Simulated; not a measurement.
# Optical spectrum of Si (model structure), level by level, part 2 of 2

Aim: to see which settings the spectrum of Si (model structure) depends on, and what each costs. The structure is a model built here, which may or may not match a known phase.

DFT, PBE, plane-wave PAW, default files, scalar-relativistic, independent-particle optical response without local fields.

So far. Step 4 (Functional r2SCAN): The strongest peak goes from 3.85 to 4.25 eV, at 1.9 times the base run's time. Step 6 (Settings drawn wide): The strongest peak stays at 3.85 eV, at about the same cost.

## 7. Functional PBEsol

The cell stays as it is, so only the potential changes with the functional.

This step: DFT, PBEsol, plane-wave PAW, default files, scalar-relativistic, independent-particle optical response without local fields.

File input.yaml:

```yaml
crystal:
  lattice:
    - [3.8683149093, 3.2e-09, 0.0]
    - [1.9341574519, 3.3500589829, 0.0]
    - [0.0, 0.0, 15.45]
  atoms:
    - { symbol: Si, position: [0.0, 0.0, 0.4853466039] }
    - { symbol: Si, position: [0.3333333333, 0.3333333333, 0.5146533961] }
kpoints:
  mp_grid: { grid: [11, 11, 1] }
scf:
  occupations: { method: fermi_dirac, width: 0.05 }
hamiltonian:
  xc: pbesol
  pseudopotentials: { kind: paw }
output:
  optics:
    e_range: [0, 20]
    de: 0.05
    sigma: 0.15
    drude_damping: 0.05
    nscf_kmesh: { grid: [18, 18, 1] }
    bands: { spectra_wanted_up_to: 20 }
```

On the command line:

```bash
> dft run input.yaml --threads 4 --pin off --max-ram 8192MiB --backend cpu --events-out ev --progress --plain --runs-dir out
```

Numbers of over 12 decimals in the logs are rounded to 6 here.

Output:

```text
[...]
Crystal: 2 atoms, lattice volume = 200.218 Å³
Basis set: ecut = 420 eV, 3939 PW (Γ)
Bands: 8, of which v1, the nominal top of the filled ones, is band 4 counted from 1 (3 counted from 0)
[...]
k-points: 16 of 121
[...]
SCF 1 converged in 8 iterations: F = -1241.544888 eV  dr2 = 7.51e-12
[...]
SCF converged after 8 iterations
Free energy (F): -1241.544888 eV
[...]
Fermi energy:    -2.437916 eV
[...]
(head of the table of spectra)
# intraband_term = drude
# n_periodic_directions = 2
[...]
# eps1_interband_at_0_completed(xx yy zz) = 23.055556 23.055556 1.974742
# k_sum = mesh_cells
# eps2_relative_error = 0.0004
# drude_weight_relative_error = 0.0013
# eps1_interband_at_0_relative_error = 0.0037
# f_sum_interband_n_eff(xx yy zz) = 7.143993 7.143993 7.022631
# f_sum_interband_n_eff_momentum_only(xx yy zz) = 8.660598 8.660598 8.804191
# fermi_ev = -2.428870
# fermi_mp_grid = 18 18 1
# fermi_mp_shift = 0 0 0
# occupation_method = fermi_dirac
# smearing_width_ev = 5e-2
# drude_damping_ev = 5e-2
[...]
# drude_plasma_energy_ev(xx yy zz) = 0.509487 0.509487 0.000000
# f_sum_intraband_n_eff(xx yy zz) = 0.037692 0.037692 0.000000
# f_sum_n_eff(xx yy zz) = 7.181685 7.181685 7.022631 of n_electrons = 8.000000
```

The job ended after 17 s (4 threads of Intel Xeon Platinum 8488C (Sapphire Rapids), shared host; peak memory 1.2 GiB; 64 s of CPU time).

Read-outs, printed or worked out from the files:

```
strongest absorbance peak : 3.787 eV
peak absorbance           : 26.05 %
spectra valid up to       : 26.61 eV
electrons in the f-sum    : 7.182
```

The absorbance of the free sheet has structure finer than the step of the table below, so its rows give means over 1 eV, whole bins alone (the curve runs from 0.3 to 20 eV). Peaks (eV: height): base run 1.6: 8.87, 3.9: 25.9; functional PBEsol 1.6: 8.94, 3.8: 26.0.

The runs together. Table of absorbance of the free sheet by photon energy; means over each step:

```csv
photon energy (eV),base run (%),functional PBEsol (%)
1,3.87,3.95
2,4.59,4.57
3,2.23,2.63
4,17.5,17.9
5,8.45,8.04
6,4.62,4.43
7,2.71,2.63
8,1.73,1.67
9,1.16,1.13
10,1.03,1.01
11,0.744,0.721
12,0.736,0.710
13,0.588,0.570
14,0.433,0.417
15,0.397,0.380
16,0.318,0.308
17,0.251,0.238
18,0.197,0.192
19,0.174,0.169
```

The strongest peak goes from 3.85 to 3.79 eV, at about the same cost.

## 8. Biaxial strain, x -4.0 %, y -4.0 %

Deforming the cell changes overlaps and with them gaps and oscillator strengths.

This step: DFT, PBE, plane-wave PAW, default files, scalar-relativistic, independent-particle optical response without local fields.

input.yaml: that of step 7 with these lines changed.

```diff
@@ -2,4 +2,4 @@
   lattice:
-    - [3.8683149093, 3.2e-09, 0.0]
-    - [1.9341574519, 3.3500589829, 0.0]
+    - [3.7135823129, 3.1e-09, 0.0]
+    - [1.8567911538, 3.2160566236, 0.0]
     - [0.0, 0.0, 15.45]
@@ -13,3 +13,3 @@
 hamiltonian:
-  xc: pbesol
+  xc: pbe
   pseudopotentials: { kind: paw }
@@ -21,3 +21,3 @@
     drude_damping: 0.05
-    nscf_kmesh: { grid: [18, 18, 1] }
+    nscf_kmesh: { grid: [21, 21, 1] }
     bands: { spectra_wanted_up_to: 20 }
```

Output:

```text
[...]
Crystal: 2 atoms, lattice volume = 184.521 Å³
Basis set: ecut = 420 eV, 3639 PW (Γ)
Bands: 8, of which v1, the nominal top of the filled ones, is band 4 counted from 1 (3 counted from 0)
[...]
k-points: 16 of 121
[...]
SCF 1 converged in 8 iterations: F = -1270.187435 eV  dr2 = 3.59e-14
[...]
SCF converged after 8 iterations
Free energy (F): -1270.187435 eV
[...]
Fermi energy:    -2.177398 eV
[...]
(head of the table of spectra)
# intraband_term = drude
# n_periodic_directions = 2
[...]
# eps1_interband_at_0_completed(xx yy zz) = 23.048654 23.048654 2.010657
# k_sum = mesh_cells
# eps2_relative_error = 0.0003
# drude_weight_relative_error = 0.0013
# eps1_interband_at_0_relative_error = 0.0037
# f_sum_interband_n_eff(xx yy zz) = 7.092992 7.092992 6.984980
# f_sum_interband_n_eff_momentum_only(xx yy zz) = 8.628240 8.628240 8.807810
# fermi_ev = -2.164457
# fermi_mp_grid = 21 21 1
# fermi_mp_shift = 0 0 0
# occupation_method = fermi_dirac
# smearing_width_ev = 5e-2
# drude_damping_ev = 5e-2
[...]
# drude_plasma_energy_ev(xx yy zz) = 0.509523 0.509523 0.000000
# f_sum_intraband_n_eff(xx yy zz) = 0.034742 0.034742 0.000000
# f_sum_n_eff(xx yy zz) = 7.127734 7.127734 6.984980 of n_electrons = 8.000000
```

The job ended after 20 s (4 threads; peak memory 1.2 GiB).

Numbers from this step:

```
strongest absorbance peak                           : 4.186 eV
peak absorbance                                     : 26.01 %
bands summed                                        : 68
spectra valid up to                                 : 27.05 eV
program's estimate of the k-sum error in Im epsilon : 0.03 %
electrons in the f-sum                              : 7.128
```

The atoms keep their fractional positions in the strained cell; they aren't relaxed.

The absorbance of the free sheet has structure finer than the step of the table below, so its rows give means over 0.5 eV, whole bins alone (the curve runs from 0.3 to 20 eV). Peaks (eV: height): base run 1.65: 8.87, 3.85: 25.9; biaxial strain, x -4.0 %, y -4.0 % 1.70: 9.91, 4.20: 26.0.

The runs together. Table of absorbance of the free sheet by photon energy; means over each step:

```csv
photon energy (eV),base run (%),"biaxial strain, x -4.0 %, y -4.0 % (%)"
1.0,3.52,3.54
1.5,7.04,7.50
2.0,4.09,5.07
2.5,1.57,1.81
3.0,1.56,0.955
3.5,9.39,1.50
4.0,20.9,18.8
4.5,12.6,18.3
5.0,8.23,10.6
5.5,5.79,7.30
6.0,4.44,5.45
6.5,3.84,4.71
7.0,2.59,3.29
7.5,2.10,2.59
8.0,1.70,2.07
8.5,1.41,1.76
9.0,1.12,1.44
9.5,1.09,1.25
10.0,1.04,1.17
10.5,0.847,1.02
11.0,0.708,0.839
11.5,0.813,0.795
12.0,0.738,0.712
12.5,0.624,0.764
13.0,0.580,0.678
13.5,0.511,0.652
14.0,0.444,0.598
14.5,0.380,0.391
15.0,0.396,0.438
15.5,0.406,0.411
16.0,0.308,0.406
16.5,0.276,0.372
17.0,0.234,0.295
17.5,0.230,0.289
18.0,0.193,0.262
18.5,0.191,0.219
19.0,0.174,0.178
19.5,0.164,0.186
```

The strongest peak goes from 3.85 to 4.19 eV, at about the same cost.

## 9. Runs side by side

Missteps, static runs and runs along another axis are left out of this table.

Times are for 4 threads of Intel Xeon Platinum 8488C (Sapphire Rapids), shared host. The runs compared:

| no. | run | strongest absorbance peak (eV) | time | memory (GiB) |
| --- | --- | --- | --- | --- |
| 1 | spectrum | 3.850 | 17 s | 1.1 |
| 2 | functional r2SCAN | 4.247 | 32 s | 1.6 |
| 3 | settings drawn wide | 3.850 | 17 s | 1.1 |
| 4 | functional PBEsol | 3.787 | 17 s | 1.2 |
| 5 | biaxial strain, x -4.0 %, y -4.0 % | 4.186 | 20 s | 1.2 |

## 10. Results

| Quantity | Value |
| --- | --- |
| strongest absorbance peak | 3.85 eV |
| peak absorbance | 25.9 % |

In the base run the highest peak of the absorbance, the carriers’ rise at the lowest energies apart, is 25.9 % of normally incident light, at 3.85 eV (E ∥ x, up to 20 eV). The carriers' damping of 0.05 eV is typed, not computed; it shapes the response at the lowest energies. In the base run the cell is 15.4 Å high, and the in-plane polarisability is (ε − 1) times that height over 4π; a run in another cell uses its own height. The bands touch at points that the ground state's mesh misses, so this is a semimetal, and its carriers come from the smearing. The Fermi-Dirac width of 0.05 eV acts as an electron temperature of 580 K in the carriers' term.

[Logs are printed without paths, hosts, clocks, repeated set-up lines and the standing remarks that a program may print on its own settings, such as how far it seeks lower states.]

[Hosts, paths, dates, database ids (printed as entryN), source tags and the programs' standing remarks are cut or masked in the printed files.]
